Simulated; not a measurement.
**Band extrema and thermoelectric coefficients of MgO (Periclase)**

Wanted: the gap, valleys, effective masses and constant-relaxation-time transport of MgO (Periclase).

Main program and level: unnamed code; DFT PBEsol, scalar-relativistic, plane waves, PAW.

The experiments to compare with:

“Electronic structure of alkaline earth and post-transition metal oxides” (2009, arxiv:0908.1581) quotes from earlier work for MgO, rocksalt (bulk crystal): band gap (literature experimental gap) 7.83 eV [Literature value based on experiment; other listed experimental values range from 7.7 to …].

The database entry behind the starting cell differs from later determinations by our own check (about 0.1 % long), so it need not match the best structure at ambient conditions.

**1. Starting point**

Symmetry: Fm-3m, No. 225, cubic system. The conventional cell has a = 4.217 Å, b = 4.217 Å, c = 4.217 Å, α = 90.00°, β = 90.00°, γ = 90.00°. Nearest to Mg lie 6 O at 2.11 Å. Nearest to O lie 6 Mg at 2.11 Å. Farther neighbours and most contacts between anions are not listed.

As a file:

```cif
data_structure
_symmetry_space_group_name_H-M 'Fm-3m'
_symmetry_Int_Tables_number 225
_cell_length_a 4.2170
_cell_length_b 4.2170
_cell_length_c 4.2170
_cell_angle_alpha 90.000
_cell_angle_beta 90.000
_cell_angle_gamma 90.000
_cell_volume 74.99
loop_
_atom_site_label
_atom_site_type_symbol
_atom_site_symmetry_multiplicity
_atom_site_Wyckoff_symbol
_atom_site_fract_x
_atom_site_fract_y
_atom_site_fract_z
_atom_site_occupancy
Mg1 Mg 4 a 0.00000 0.00000 0.00000 1
O1 O 4 b 0.50000 0.00000 0.00000 1
```

**2. A first look on a coarse mesh**

A coarse mesh with broad smearing shows cheaply whether there is a gap and how far the cell is from rest. The later settings follow from it.

The input, input.yaml:

```yaml
crystal:
  lattice:
    - [0.0, 2.1085, 2.1085]
    - [2.1085, 0.0, 2.1085]
    - [2.1085, 2.1085, 0.0]
  atoms:
    - { symbol: Mg, position: [0.0, 0.0, 0.0] }
    - { symbol: O, position: [0.5, 0.5, 0.5] }
kpoints:
  mp_grid: { grid: [8, 8, 8] }
hamiltonian:
  xc: pbesol
scf:
  occupations: { method: gaussian, width: 0.05 }
output:
  forces: true
  stress: true
  eigenvalues: true
```

On the command line:

```bash
dft run input.yaml --threads 8 --pin off --max-ram 16384MiB --backend cpu --events-out ev --progress --plain --runs-dir out
```

Numbers of over 12 decimals in the logs are rounded to 6 here.

Log:

```text
Engine: dft, x86_64-unknown-linux-gnu
Pseudopotentials: kind: paw
Pseudopotential: Mg, paw, valence charge 10, recommended cutoff 420 eV (normal), Mg.paw
Pseudopotential: O, paw, valence charge 6, recommended cutoff 420 eV (normal), O.paw
Functional definition: PBEsol
  exchange = pbesol_x
  correlation = pbesol_c
Crystal: 2 atoms, lattice volume = 18.748 Å³
Basis set: ecut = 420 eV, 339 PW (Γ), exchange–correlation on 40×40×40 points (8 copies of the dense FFT grid, shifted against one another)
Bands: 12, of which v1, the nominal top of the filled ones, is band 8 counted from 1 (7 counted from 0)
Symmetry: 48 space group operations
Space group: Fm-3m (ITA 225), of the structure as read, at distance tolerance 2.7e-5 Å
k-points: 29 of 512
Non-local potential: Mg, projectors of the file, l = 0: 3, l = 1: 2, l = 2: 1
Non-local potential: O, projectors of the file, l = 0: 2, l = 1: 2, l = 2: 1
PAW form: soft (Blöchl's): semilocal exchange-correlation on the pseudo side does not see the compensation charge
PAW frozen core: Mg, regenerated for the run's functional, and the local potential with it (the file was generated under x = pbe(κ = 0.804, μ = 0.219515), c = pbe(β = 0.066725))
PAW frozen core: O, regenerated for the run's functional, and the local potential with it (the file was generated under x = pbe(κ = 0.804, μ = 0.219515), c = pbe(β = 0.066725))
PAW one-centre angular grid: Mg, 110 points (default); XC on 64 Gauss nodes
PAW one-centre angular grid: O, 110 points (default); XC on 64 Gauss nodes
Initial density: superposition of atomic densities (neutral atoms: chi_scale 0, normalization atom), corrected by the library's trained network
Initial wavefunctions: pseudopotential atomic-orbital guess
Functional: x = pbesol(κ = 0.804, μ = 0.123457), c = pbesol(β = 0.046)
SCF iter   1: F=—  HF=-2475.880520 eV  |F-HF|=—  |Δ(HF+E_count)|=         —  Δρ=1.45e-2  dr2=3.13e-2  ethr=1.77e-3  ⟨swp⟩=5.6  Hψ=1975  notcnv=0
preconditioner: auto → none  [insulator: Δε(μ)=4.475 eV  Ē_g=18.253 eV  σ=0.050 eV  W_gap=1.00  n_scr=8 (ndim 8)  ℏωp=24.3 eV  f_vac=0.000  D(μ)=0.00/eV (n_scr^D=0)  ε∞_Penn≈2.8]
SCF iter   2: F=—  HF=-2475.872081 eV  |F-HF|=—  |Δ(HF+E_count)|=   8.44e-3  Δρ=4.08e-3  dr2=3.06e-3  ethr=1.96e-4  ⟨swp⟩=2.0  Hψ=685  notcnv=0
SCF iter   3: F=—  HF=-2475.871311 eV  |F-HF|=—  |Δ(HF+E_count)|=   7.69e-4  Δρ=6.55e-4  dr2=4.41e-5  ethr=1.91e-5  ⟨swp⟩=2.0  Hψ=462  notcnv=0
SCF iter   4: F=—  HF=-2475.871287 eV  |F-HF|=—  |Δ(HF+E_count)|=   2.50e-5  Δρ=1.12e-4  dr2=8.76e-7  ethr=2.76e-7  ⟨swp⟩=2.6  Hψ=551  notcnv=0
iter 5 did not close the SCF: its close was put off for the readings that it lacked (scf_convergence_deferred on its scf_iter line)
SCF iter   5: F=-2475.871286 eV  HF=-2475.871286 eV  |F-HF|=1.10e-7  |Δ(HF+E_count)|=   8.19e-7  Δρ=3.64e-5  dr2=9.47e-8  ethr=5.47e-9  ⟨swp⟩=2.0  Hψ=487  notcnv=0
SCF iter   6: F=-2475.871286 eV  HF=-2475.871286 eV  |F-HF|=1.62e-10  |Δ(HF+E_count)|=   5.22e-8  Δρ=3.61e-6  dr2=1.20e-9  ethr=5.92e-10  ⟨swp⟩=2.4  Hψ=1321  notcnv=0
SCF 1 converged in 6 iterations: F = -2475.871286 eV  dr2 = 1.20e-9
  greatest PAW one-centre occupation: 1.000 electrons in one spin orbital (limit 2), on the Mg atom at site 0 (counted from 0), in its partial waves of l = 0
SCF converged after 6 iterations
Free energy (F): -2475.871286 eV
Harris-Foulkes:  -2475.871286 eV  (|F-HF|=1.62e-10)
Internal energy: -2475.871286 eV  (E = F + TS)
E sigma→0 (E₀):  -2475.871286 eV
Fermi energy:    10.270461 eV
--- Per-component energies (eV) ---
  E_band       = -292.845572
  E_kinetic    = 254.883362
  E_local      = -1603.190476  (includes V_loc(G=0)·N_el)
  E_nonlocal   = 143.740727
  E_hartree    = 553.429172
  E_xc         = -103.880280
  E_vxc        = -133.849954  (∫ρ·V_xc dr)
  E_paw        = -433.093580  (= ΣΔE_a)
  E_vpaw       = -61.289566  (= ΣTr[D̂ρ^β])
  E_aug_tail   = 0.002515  (compensation charges beyond the density's cutoff)
  E_ewald      = -1287.856876
  E_core_change = 0.094150  (= ΣΔE_core)
  E_smearing   = -0.000000  (= −TS)
  E_closure    = -0.000000  (closes the sum)
  Σ components = -2475.871286   (vs F -2475.871286, Δ=0.00e0)
--- Forces (eV/Å), atoms counted from 1 ---
  atom   1  Mg    -0.00000000     0.00000000    -0.00000000
  atom   2  O      0.00000000     0.00000000     0.00000000
  max |Σ_I F_I| component: 1.54e-29 eV/Å
--- Stress (GPa, compression-positive) ---
       -0.326380      -0.000000       0.000000
       -0.000000      -0.326380       0.000000
       -0.000000      -0.000000      -0.326380
  P = ⅓ Tr σ = -0.3264 GPa (-3.264 kbar)
--- Band table (eV; the first three rows and the last of 29) ---
  k-point 0: bands = [... 4 lower, -9.2064, 7.9701, 7.9701, 7.9701, 12.5702, 23.6251, 23.6251, 23.6251]
  k-point 1: bands = [... 4 lower, -9.0358, 7.0020, 7.8664, 7.8664, 13.4911, 21.9147, 23.9798, 23.9798]
  k-point 2: bands = [... 4 lower, -8.5929, 5.2857, 7.6287, 7.6287, 14.9280, 20.3712, 24.4681, 24.4681]
  k-point 28: bands = [... 4 lower, -7.5783, 4.9992, 4.9992, 6.1860, 19.4541, 19.4541, 20.0034, 23.3253]
```

It took 0.45 s on 8 threads of Intel Xeon at 2.70GHz, shared host; peak memory 0.28 GiB.

The column dr2 measures how far the density is from self-consistency, as an energy; F and HF (Harris–Foulkes) agree once it is small.

Numbers from this step:

| Item | Value |
| --- | --- |
| free energy | -2475.8713 eV |
| pressure | -0.3264 GPa |
| energy per atom | -1237.9356 eV |
| volume per atom | 9.374 Å³/atom |
| VBM k | 0, 0, 0 |
| CBM k | 0, 0, 0 |
| gap on the ground-state mesh | 4.600 eV |
| direct gap on the ground-state mesh | 4.600 eV |

The cell starts near rest (-0.3 GPa), and the mesh shows a gap of 4.60 eV.

**3. The cell as tabulated**

The cell keeps its given size, so that the results do not carry the functional's error in volume. Symmetry or small forces leave the ions in place.

input.yaml, the sections that differ from step 2:

```yaml
kpoints:
  mp_grid: { grid: [10, 10, 10] }
scf:
  occupations: { method: gaussian, width: 0.02 }
output:
  forces: true
  stress: true
  eigenvalues: true
  populations: true
# crystal, hamiltonian: as in step 2
```

Log:

```text
[...]
Crystal: 2 atoms, lattice volume = 18.748 Å³
Basis set: ecut = 420 eV, 339 PW (Γ), exchange–correlation on 40×40×40 points (8 copies of the dense FFT grid, shifted against one another)
Bands: 12, of which v1, the nominal top of the filled ones, is band 8 counted from 1 (7 counted from 0)
Symmetry: 48 space group operations
[...]
k-points: 47 of 1000
[...]
SCF iter   1: F=—  HF=-2475.880354 eV  |F-HF|=—  |Δ(HF+E_count)|=         —  Δρ=1.45e-2  dr2=3.12e-2  ethr=1.77e-3  ⟨swp⟩=6.0  Hψ=3318  notcnv=0
[...]
SCF iter   6: F=-2475.871378 eV  HF=-2475.871378 eV  |F-HF|=3.63e-10  |Δ(HF+E_count)|=   6.99e-8  Δρ=3.94e-6  dr2=1.47e-9  ethr=6.25e-10  ⟨swp⟩=5.0  Hψ=2533  notcnv=0
SCF 1 converged in 6 iterations: F = -2475.871378 eV  dr2 = 1.47e-9
[...]
SCF converged after 6 iterations
Free energy (F): -2475.871378 eV
[...]
Internal energy: -2475.871378 eV  (E = F + TS)
E sigma→0 (E₀):  -2475.871378 eV
Fermi energy:    10.270186 eV
[...]
--- Stress (GPa, compression-positive) ---
       -0.321132      -0.000000       0.000000
       -0.000000      -0.321132       0.000000
        0.000000      -0.000000      -0.321132
  P = ⅓ Tr σ = -0.3211 GPa (-3.211 kbar)
--- Band table (eV; the first three rows and the last of 47) ---
  k-point 0: bands = [... 4 lower, -9.2065, 7.9700, 7.9700, 7.9700, 12.5702, 23.6251, 23.6251, 23.6251]
  k-point 1: bands = [... 4 lower, -9.0960, 7.3079, 7.9021, 7.9021, 13.2047, 22.3480, 23.8624, 23.8624]
  k-point 2: bands = [... 4 lower, -8.7924, 5.9759, 7.7307, 7.7307, 14.3986, 20.8298, 24.3404, 24.3404]
  k-point 46: bands = [... 4 lower, -7.5847, 4.6154, 5.4262, 6.2255, 18.8116, 19.6784, 19.9935, 23.7337]
--- Löwdin populations: 2 sites ---
  site symbol       q [e]
     0     Mg      8.4738
     1      O      7.3745
  spilling = 0.009484 (of n_electrons = 16.000000)
```

Run time: 0.49 s. Hardware: 8 threads; peak memory 0.31 GiB.

Numbers from this step:

| Property | Result |
| --- | --- |
| free energy | -2475.8714 eV |
| pressure | -0.3211 GPa |
| energy per atom | -1237.9357 eV |

At this level the gap is 4.60 eV on the k-mesh of the self-consistent run, which can miss the band edges.

**4. Bands over the whole zone**

Transport needs the bands over the whole zone. They are solved at fixed density on 20×20×20 points, with empty bands.

input.yaml, the sections that differ from step 3:

```yaml
kpoints:
  mp_grid: { grid: [10, 10, 10] }
  band_path:
    path:
      - [[0.0, 0.0, 0.0], [0.5, 0.0, 0.5], [0.625, 0.25, 0.625]]
      - [[0.375, 0.375, 0.75], [0.0, 0.0, 0.0], [0.5, 0.5, 0.5], [0.5, 0.25, 0.75], [0.5, 0.0, 0.5]]
    npoints: 8
scf:
  occupations: { method: gaussian, width: 0.01 }
  n_extra_bands: 8
output:
  eigenvalues: true
  boltztrap: { nscf_kmesh: [20, 20, 20] }
checkpoint:
  read: start.run
  write: ck
  compress: false
  write_wavefunctions: false
  write_every: 100000
# crystal, hamiltonian: as in step 3
```

Log:

```text
Warning: checkpoint.read: basis.xc_grid differs: saved 2, current 1 (points along each axis for each point of the dense box; where the key is left out runs that use forces, runs that use the stress, dielectric runs by a finite field, finite-displacement phonons, runs of phonons.displacement_patterns under a GGA or a meta-GGA, phonons by method: dfpt, dielectric runs by the response, runs on support functions, runs on [...]
[...]
Crystal: 2 atoms, lattice volume = 18.748 Å³
Basis set: ecut = 420 eV, 339 PW (Γ)
Bands: 16, of which v1, the nominal top of the filled ones, is band 8 counted from 1 (7 counted from 0)
Symmetry: 48 space group operations
[...]
k-points: 47 of 1000
[...]
iter 1 solved again at ethr=8.83e-8 eV; its pass at ethr=3.10e-3 eV (dr2=1.41e-5 eV) is discarded
SCF iter   1: F=—  HF=-2475.871403 eV  |F-HF|=—  |Δ(HF+E_count)|=         —  Δρ=4.53e-6  dr2=2.21e-9  ethr=8.83e-8  ⟨swp⟩=3.0  Hψ=6016  notcnv=0
eigensolver tolerance schedule: the retry pair's looser diagonalisation over-reported the residual by 6390.00 of it (diagonalisation noise at 0.22 of the residual, at the tolerance the schedule requests for it); recorded, not acted on — ethr = c·dr2/N_el stays at c = 1.0e-1
[...]
SCF iter   6: F=-2475.871403 eV  HF=-2475.871403 eV  |F-HF|=0.00e0  |Δ(HF+E_count)|=    0.00e0  Δρ=1.08e-9  dr2=1.00e-16  ethr=1.00e-12  ⟨swp⟩=1.0  Hψ=1692  notcnv=0
SCF 1 converged in 6 iterations: F = -2475.871403 eV  dr2 = 1.00e-16
[...]
NSCF: frozen V_eff on 50 k-points
[...]
SCF converged after 6 iterations
Free energy (F): -2475.871403 eV
[...]
Internal energy: -2475.871403 eV  (E = F + TS)
E sigma→0 (E₀):  -2475.871403 eV
Fermi energy:    10.270201 eV
[...]
--- Band table (eV; the first three rows and the last of 47) ---
  k-point 0: bands = [... 4 lower, -9.2065, 7.9701, 7.9701, 7.9701, 12.5703, 23.6252, 23.6252, 23.6252, ... 4 higher]
  k-point 1: bands = [... 4 lower, -9.0959, 7.3079, 7.9021, 7.9021, 13.2048, 22.3481, 23.8625, 23.8625, ... 4 higher]
  k-point 2: bands = [... 4 lower, -8.7923, 5.9759, 7.7307, 7.7307, 14.3987, 20.8299, 24.3405, 24.3405, ... 4 higher]
  k-point 46: bands = [... 4 lower, -7.5846, 4.6155, 5.4262, 6.2255, 18.8116, 19.6784, 19.9936, 23.7338, ... 4 higher]
```

Wall time 0.89 s (8 threads); peak memory 0.3 GiB.

The electronic bands at the labelled points (eV, zero at the Fermi level of the run; v1 is the highest filled band, c1 the lowest empty one):

```csv
point,v3,v2,v1,c1
Γ,-2.30,-2.30,-2.30,2.30
halfway,-4.96,-3.04,-3.04,5.65
X,-6.40,-3.65,-3.65,6.65
halfway,-6.25,-4.11,-3.60,7.04
U,-5.81,-5.03,-3.45,7.63
jump to K,-5.81,-5.03,-3.45,7.63
halfway,-5.26,-3.49,-2.69,5.74
Γ,-2.30,-2.30,-2.30,2.30
halfway,-4.99,-2.64,-2.64,4.66
L,-6.96,-2.95,-2.95,5.43
halfway,-6.33,-4.25,-3.29,7.21
W,-5.27,-5.27,-4.08,9.18
halfway,-6.10,-4.21,-3.87,7.54
X,-6.40,-3.65,-3.65,6.65
```

The electronic bands as a text plot (rows in eV, shown from -7.0 to 8.3 only):

```
    8.0 |                  +                           +
    7.3 |         +    ++++ ++                        +      ++
    6.7 |       ++ ++++       ++                     +         ++
    6.1 |                                           +
    5.4 |     ++                +              +++++
    4.8 |    +                   ++         +++
    4.2 |                                  +
    3.5 |  ++                      ++    ++
    2.9 | +                          +
    2.3 |+                            +++
    1.6 |
    1.0 |
    0.4 |
   -0.3 |
   -0.9 |
   -1.6 |
   -2.2 |**                        ********
   -2.8 | ******            **********  *  ***********
   -3.5 |  **   ************    *  **    **         * ***      **
   -4.1 |    *        ***     **           *         **  *******
   -4.7 |     **         ** **   **         *          **  **
   -5.4 |       **         *    *                        ***
   -6.0 |         ***  **** ****             **        **   ***
   -6.6 |            **                        ********        **
         Γ           X  U|K            Γ         L        W     X
```

On this path the gap is direct, 4.60 eV, with the valence top at Γ and the conduction bottom at Γ.

**5. Effective masses**

The curvature is taken from levels at small steps around each extremum, in 13 directions and at two step lengths.

input.yaml, the sections that differ from step 4:

```yaml
kpoints:
  mp_grid: { grid: [10, 10, 10] }
output:
  eigenvalues: true
  eigenstates:
    kpoints:
      - [0.0, 0.0, 0.0]
      - [0.0, 0.002684626, 0.002684626]
      - [0.002684626, 0.0, 0.002684626]
      - [0.002684626, 0.002684626, 0.0]
      - [0.001898317, 0.001898317, 0.003796634]
      - [-0.001898317, 0.001898317, 0.0]
      - [0.001898317, 0.003796634, 0.001898317]
      - [-0.001898317, 0.0, 0.001898317]
      [... 98 more points cut here ...]
# crystal, hamiltonian, scf, checkpoint: as in step 4
```

Log:

```text
[...]
Crystal: 2 atoms, lattice volume = 18.748 Å³
Basis set: ecut = 420 eV, 339 PW (Γ)
Bands: 16, of which v1, the nominal top of the filled ones, is band 8 counted from 1 (7 counted from 0)
Symmetry: 48 space group operations
[...]
k-points: 47 of 1000
[...]
SCF iter   6: F=-2475.871403 eV  HF=-2475.871403 eV  |F-HF|=0.00e0  |Δ(HF+E_count)|=    0.00e0  Δρ=1.08e-9  dr2=1.00e-16  ethr=1.00e-12  ⟨swp⟩=1.0  Hψ=1692  notcnv=0
SCF 1 converged in 6 iterations: F = -2475.871403 eV  dr2 = 1.00e-16
[...]
SCF converged after 6 iterations
Free energy (F): -2475.871403 eV
[...]
Internal energy: -2475.871403 eV  (E = F + TS)
E sigma→0 (E₀):  -2475.871403 eV
Fermi energy:    10.270201 eV
[...]
--- Band table (eV; the first three rows and the last of 47) ---
  k-point 0: bands = [... 4 lower, -9.2065, 7.9701, 7.9701, 7.9701, 12.5703, 23.6252, 23.6252, 23.6252, ... 4 higher]
  k-point 1: bands = [... 4 lower, -9.0959, 7.3079, 7.9021, 7.9021, 13.2048, 22.3481, 23.8625, 23.8625, ... 4 higher]
  k-point 2: bands = [... 4 lower, -8.7923, 5.9759, 7.7307, 7.7307, 14.3987, 20.8299, 24.3405, 24.3405, ... 4 higher]
  k-point 46: bands = [... 4 lower, -7.5846, 4.6155, 5.4262, 6.2255, 18.8116, 19.6784, 19.9936, 23.7338, ... 4 higher]
```

It took 0.7 s on 8 threads; peak memory 0.29 GiB; 2.3 s of CPU time.

Numbers from this step:

```
gap                             : 4.600 eV
least direct gap at the extrema : 4.600 eV
```

Principal masses from central differences at 0.008 and 0.03 1/Å; none where several bands meet, where no mass tensor could be fitted or where the gap at the point is too small for a parabola. Band extrema:

```csv
band,point,k1,k2,k3,valleys in the zone,degeneracy,E - E_VBM (eV),direct gap there (eV),m1 (m_e),m2 (m_e),m3 (m_e),DOS mass of one valley (m_e),conductivity mass (m_e),non-parabolicity (1/eV)
conduction,Γ,0,0,0,1,1,4.6,4.6,0.34,0.34,0.34,0.34,0.34,-
valence,Γ,0,0,0,1,3,0,4.6,-,-,-,-,-,-
```

Cartesian directions of the cell. Directional masses, by row:

```csv
band,point,branch from the edge,offset from the edge (eV),m along 100 (m_e),m along 010 (m_e),m along 001 (m_e),m along 110 (m_e),m along 101 (m_e),m along 011 (m_e),m along 111 (m_e)
conduction,Γ,1,0,0.34,0.34,0.34,0.34,0.34,0.34,0.34
valence,Γ,1,0,2.09,2.09,2.09,5.68,5.68,5.68,3.61
valence,Γ,2,0,2.09,2.09,2.09,2.09,2.09,2.09,3.61
valence,Γ,3,0,0.381,0.381,0.381,0.341,0.341,0.341,0.33
```

Band alignment, in eV, zero at the valence-band maximum:

```csv
,energy (eV)
conduction Γ,4.60
valence Γ,0.00
valence Γ,0.00
valence Γ,0.00
```

The refined gap is 4.600 eV, within a few meV of the value on the ground-state mesh. The valence top is threefold here, which spin–orbit coupling would split.

(Part 1 of 2 ends here.)

[Launcher and loader lines and one remark on files are left out of these logs.]

[Logs are printed without paths, hosts, clocks, repeated set-up lines and the standing remarks that a program may print on its own settings, such as how far it seeks lower states.]

[Hosts, paths, dates, database ids (printed as entryN), source tags and the programs' standing remarks are cut or masked in the printed files.]
